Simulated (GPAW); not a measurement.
# WI2O2: what the settings do to the optical spectrum, part 2 of 2

How far do the settings move the optical read-outs of WI2O2? The cell given below was relaxed beforehand with the unnamed code.

GPAW 26.7.0; DFT, PBE, plane-wave PAW (GPAW data sets), scalar-relativistic, RPA, optical limit.

So far. Step 2 (Ground state): There are states at the Fermi level within the smearing, so the occupations stay smeared and the carriers get a Drude term. Step 5 (Carrier damping, 0.4 eV): The most distinct maxima of the absorbance of the free sheet (base run) lie at 1.59, 1.99, 3.26, 4.07 and 5.37 eV, the highest at 1.59 eV. 

## 8. Tetrahedron sum

Tetrahedron integration interpolates energies linearly between mesh points.

This step: DFT, PBE, plane-wave PAW (GPAW data sets), scalar-relativistic, RPA, optical limit (GPAW 26.7.0).

Input file df.py:

```python
from gpaw.response.df import DielectricFunction

df = DielectricFunction('full.gpw', frequencies={'type': 'nonlinear', 'domega0': 0.03, 'omega2': 8},
                        ecut=30,
                        eta=0.05,
                        nbands=44,
                        truncation='2D',
                        integrationmode='tetrahedron integration',
                        rate=0.2,
                        txt='df.txt')
for direction in ['x']:
    df.get_polarizability(xc='RPA', direction=direction, filename=f'df_{direction}.csv')
```

On the command line:

```bash
OMP_NUM_THREADS=1 python df.py
```

Numbers of over 12 decimals in the logs are rounded to 6 here.

The log of the run:

```text
Using integrator: TetrahedronIntegrator
NonLinearFrequencyDescriptor(from 0.000 to 89.957 eV, 531 points)
Nonperiodic BCs:  [False False  True]
Using integrator: TetrahedronIntegrator
NonLinearFrequencyDescriptor(from 0.000 to 89.957 eV, 531 points)
Nonperiodic BCs:  [False False  True]
Using integrator: TetrahedronIntegrator

Calculating chi0 body with:
    Ground state adapter containing:
    Number of spins: 1
    Number of kpoints: 196
    Number of irreducible kpoints: 64
    Number of completely occupied states: 18
    Number of partially occupied states: 23

[...]
In total 8 allowed symmetries.

64 groups of equivalent kpoints. 67.346939% reduction.

Calculating drude chi0 with:
    Number of frequency points:531
    Plasma frequency decay rate: 0.2 eV

    Ground state adapter containing:
    Number of spins: 1
    Number of kpoints: 196
    Number of irreducible kpoints: 64
    Number of completely occupied states: 18
    Number of partially occupied states: 23

Symmetries of q_c:
    Direct symmetries (Uq -> q): 8
    Indirect symmetries (TUq -> q): 0
In total 8 allowed symmetries.

64 groups of equivalent kpoints. 67.346939% reduction.

Plasma frequency:
[[0.97+0.j 0.  +0.j 0.  +0.j]
 [0.  +0.j 0.98+0.j 0.  +0.j]
 [0.  +0.j 0.  +0.j 0.  +0.j]]
```

The tetrahedron sum gives smoother curves; where it departs from the point sum, at least one of the two isn't converged on this mesh.

The absorbance of the free sheet has structure finer than the step of the table below, so its rows give means over 0.2 eV, whole bins alone (the curve runs from 0.619 to 7.15 eV). Peaks (eV: height): base run 1.59: 26.3, 1.99: 17.5, 3.26: 5.39, 4.07: 5.65, 5.37: 7.00; tetrahedron sum 1.70: 18.9, 5.42: 6.26.

The runs together. Table of absorbance of the free sheet by photon energy; means over each step:

```
photon energy (eV)  base run (%)  tetrahedron sum (%)
               0.8         0.413                0.736
               1.0         0.439                0.644
               1.2         0.902                0.847
               1.4          4.08                 2.48
               1.6          19.9                 13.3
               1.8          9.71                 17.7
               2.0          14.7                 13.7
               2.2          7.53                 8.70
               2.4          2.24                 4.99
               2.6          1.77                 3.88
               2.8          2.57                 3.25
               3.0          3.07                 3.00
               3.2          4.02                 3.08
               3.4          2.89                 2.98
               3.6          2.13                 2.57
               3.8          1.98                 2.64
               4.0          3.88                 3.10
               4.2          3.38                 3.21
               4.4          2.23                 3.15
               4.6          2.98                 3.43
               4.8          5.19                 4.21
               5.0          4.39                 4.46
               5.2          4.29                 4.82
               5.4          6.13                 5.93
               5.6          4.85                 4.94
               5.8          4.36                 4.23
               6.0          4.26                 4.06
               6.2          3.40                 3.84
               6.4          3.37                 3.37
               6.6          3.57                 3.44
               6.8          4.73                 4.20
               7.0          5.73                 5.48
```

## 9. Local-field cutoff, 20 eV

The size of the dielectric matrix is changed.

Input file df.py:

```python
from gpaw.response.df import DielectricFunction

df = DielectricFunction('full.gpw', frequencies={'type': 'nonlinear', 'domega0': 0.03, 'omega2': 8},
                        ecut=20,
                        eta=0.05,
                        nbands=44,
                        truncation='2D',
                        rate=0.2,
                        txt='df.txt')
for direction in ['z']:
    df.get_polarizability(xc='RPA', direction=direction, filename=f'df_{direction}.csv')
```

On the command line:

```bash
OMP_NUM_THREADS=1 python df.py
```

The log of the run:

```text
Using integrator: PointIntegrator
NonLinearFrequencyDescriptor(from 0.000 to 89.957 eV, 531 points)
Nonperiodic BCs:  [False False  True]
Using integrator: PointIntegrator
NonLinearFrequencyDescriptor(from 0.000 to 89.957 eV, 531 points)
Nonperiodic BCs:  [False False  True]
Using integrator: PointIntegrator

Calculating chi0 body with:
    Ground state adapter containing:
    Number of spins: 1
    Number of kpoints: 196
    Number of irreducible kpoints: 64
    Number of completely occupied states: 18
    Number of partially occupied states: 23

[...]
Integral kind: spectral function wings

Calculating drude chi0 with:
    Number of frequency points:531
    Plasma frequency decay rate: 0.2 eV

    Ground state adapter containing:
    Number of spins: 1
    Number of kpoints: 196
    Number of irreducible kpoints: 64
    Number of completely occupied states: 18
    Number of partially occupied states: 23

Symmetries of q_c:
    Direct symmetries (Uq -> q): 8
    Indirect symmetries (TUq -> q): 0
In total 8 allowed symmetries.

64 groups of equivalent kpoints. 67.346939% reduction.

Integral kind: intraband
Plasma frequency:
[[0.59+0.j 0.  +0.j 0.  +0.j]
 [0.  +0.j 0.59-0.j 0.  +0.j]
 [0.  +0.j 0.  +0.j 0.  -0.j]]
```

The local-field cutoff is low, so local fields may not be converged.

The Im polarisability per area has structure finer than the step of the table below, so its rows give means over 0.25 eV, whole bins alone (the curve runs from 0.619 to 7.15 eV). Peaks (eV: height): base run 2.022: 0.0684, 2.701: 0.0957; local-field cutoff, 20 eV 2.022: 0.0704, 2.663: 0.0880.

The runs together. Table of Im polarisability per area by photon energy; means over each step:

```
photon energy (eV)  base run (Å)  local-field cutoff, 20 eV (Å)
              0.75        5.6e-4                         5.6e-4
              1.00       0.00147                        0.00149
              1.25       0.00614                        0.00620
              1.50       0.00319                        0.00319
              1.75       0.00445                        0.00456
              2.00        0.0350                         0.0354
              2.25        0.0162                         0.0158
              2.50        0.0173                         0.0191
              2.75        0.0477                         0.0392
              3.00       0.00569                        0.00468
              3.25       0.00399                        0.00345
              3.50       0.00553                        0.00511
              3.75       0.00974                        0.00946
              4.00        0.0104                         0.0105
              4.25        0.0108                         0.0111
              4.50        0.0150                         0.0152
              4.75        0.0214                         0.0215
              5.00        0.0267                         0.0272
              5.25        0.0256                         0.0261
              5.50        0.0225                         0.0229
              5.75        0.0157                         0.0160
              6.00        0.0148                         0.0152
              6.25        0.0253                         0.0258
              6.50        0.0640                         0.0699
              6.75         0.175                          0.189
              7.00         0.191                          0.204
```

## 10. What came out

In words: The carriers' damping of 0.2 eV is typed, not computed; it shapes the response at the lowest energies. The run has no spin polarisation; magnetic order or correlation, untested here, could change the spectrum. Spin-orbit coupling is left out although heavy atoms are present. The curves end at 7 eV, about where the summed bands run out. GPAW gives the polarisability directly, with the Coulomb interaction cut off across the sheet. In this version of GPAW the matrix elements of the optical limit are incomplete, which can lower ε − 1 by up to a tenth where first-row anions or d states rule, and shift it by more in d metals. GPAW's carrier term has the form −ωp²/(ω + i·rate)², which damps like twice the rate and fails at low energy, so the curves leave the lowest energies out. In the base run the sum runs over mesh points 0.12 Å⁻¹ apart with no interpolation, so peaks are partly noise of the mesh, and the Drude plasma energy, a sum over the Fermi surface, isn't converged.

[Machine, clock and banner lines and Python warnings are left out of the logs.]

[Logs are printed without paths, hosts, clocks, repeated set-up lines and the standing remarks that a program may print on its own settings, such as how far it seeks lower states.]

[Hosts, paths, dates, database ids (printed as entryN), source tags and the programs' standing remarks are cut or masked in the printed files.]
